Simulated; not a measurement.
System: MgRh (Pm-3m), space group Pm-3m.

```yaml
crystal:
  lattice:
    - [3.11314, 0.00000, 0.00000]
    - [0.00000, 3.11314, 0.00000]
    - [0.00000, 0.00000, 3.11314]
  atoms:
    - { symbol: Mg, position: [0.00000, 0.00000, 0.00000] }
    - { symbol: Rh, position: [0.50000, 0.50000, 0.50000] }
```

Level of theory: DFT PBEsol, scalar-relativistic, plane waves, PAW; PAW set soft_1. Settings: cutoff 420 eV, 16×16×16 k-mesh, 4×4×4 q-mesh, Methfessel-Paxton occupations, smearing width 0.2 eV, volume 1.03 of the rest volume, PAW set soft 1. With no gap, or one that is small against the smearing, the frequencies hang on the k mesh and the smearing, most of all near Kohn anomalies. The phonon runs are without spin polarisation, although the cell has an odd electron count. The PAW files were made for PBE and serve the other functionals too.

Phonopy on the run's constants, 19x19x19 mesh, Gaussian sigma 2.4 cm-1. Interpolated from a 4×4×4 q mesh.

**Question.** Predict the partial phonon density of states against wavenumber.

The top quarter of the spectrum is 93 % motion of Mg, the lightest element. The most distinct maxima of the partial phonon density of states (Mg) lie at 268 and 309 cm⁻¹, the highest at 309 cm⁻¹.

Partial phonon density of states against wavenumber; read off at these points; values in 1/cm⁻¹/cell:

```
wavenumber (cm⁻¹)       Mg       Rh
            -10.0        0        0
              0.0   1.0e-5   5.0e-5
             10.0   5.7e-6   4.0e-5
             20.0   8.1e-5   3.7e-4
             30.0   2.7e-4  0.00124
             40.0   5.4e-4  0.00265
             50.0   7.3e-4  0.00391
             60.0  0.00196   0.0117
             70.0  0.00301   0.0198
             80.0  0.00332   0.0239
             90.0  0.00375   0.0299
            100.0  0.00278   0.0277
            110.0  0.00270   0.0364
            120.0  0.00158   0.0373
            130.0   8.8e-4   0.0771
            140.0   4.5e-5   0.0166
            150.0        0   7.4e-5
            160.0        0        0
            170.0        0        0
            180.0        0        0
            190.0        0        0
            200.0        0        0
            210.0        0        0
            220.0        0        0
            230.0        0        0
            240.0  0.00315   1.2e-5
            250.0   0.0333   9.5e-4
            260.0   0.0374  0.00270
            267.9   0.0424  0.00402
            270.0   0.0399  0.00371
            280.0   0.0304  0.00238
            287.2   0.0352  0.00306
            290.0   0.0314  0.00261
            300.0   0.0397  0.00327
            310.0   0.0641  0.00544
            320.0   2.3e-4   2.3e-5
            330.0        0        0
```

Measured cost: 8.6 min on 4 threads of Arm Neoverse V1, shared host (DFPT phonons, PBEsol, MgRh, 2 atoms, k-mesh 16×16×16, cutoff 420 eV, q-mesh 4×4×4).

[Logs are printed without paths, hosts, clocks, repeated set-up lines and the standing remarks that a program may print on its own settings, such as how far it seeks lower states.]

[Hosts, paths, dates, database ids (printed as entryN), source tags and the programs' standing remarks are cut or masked in the printed files.]
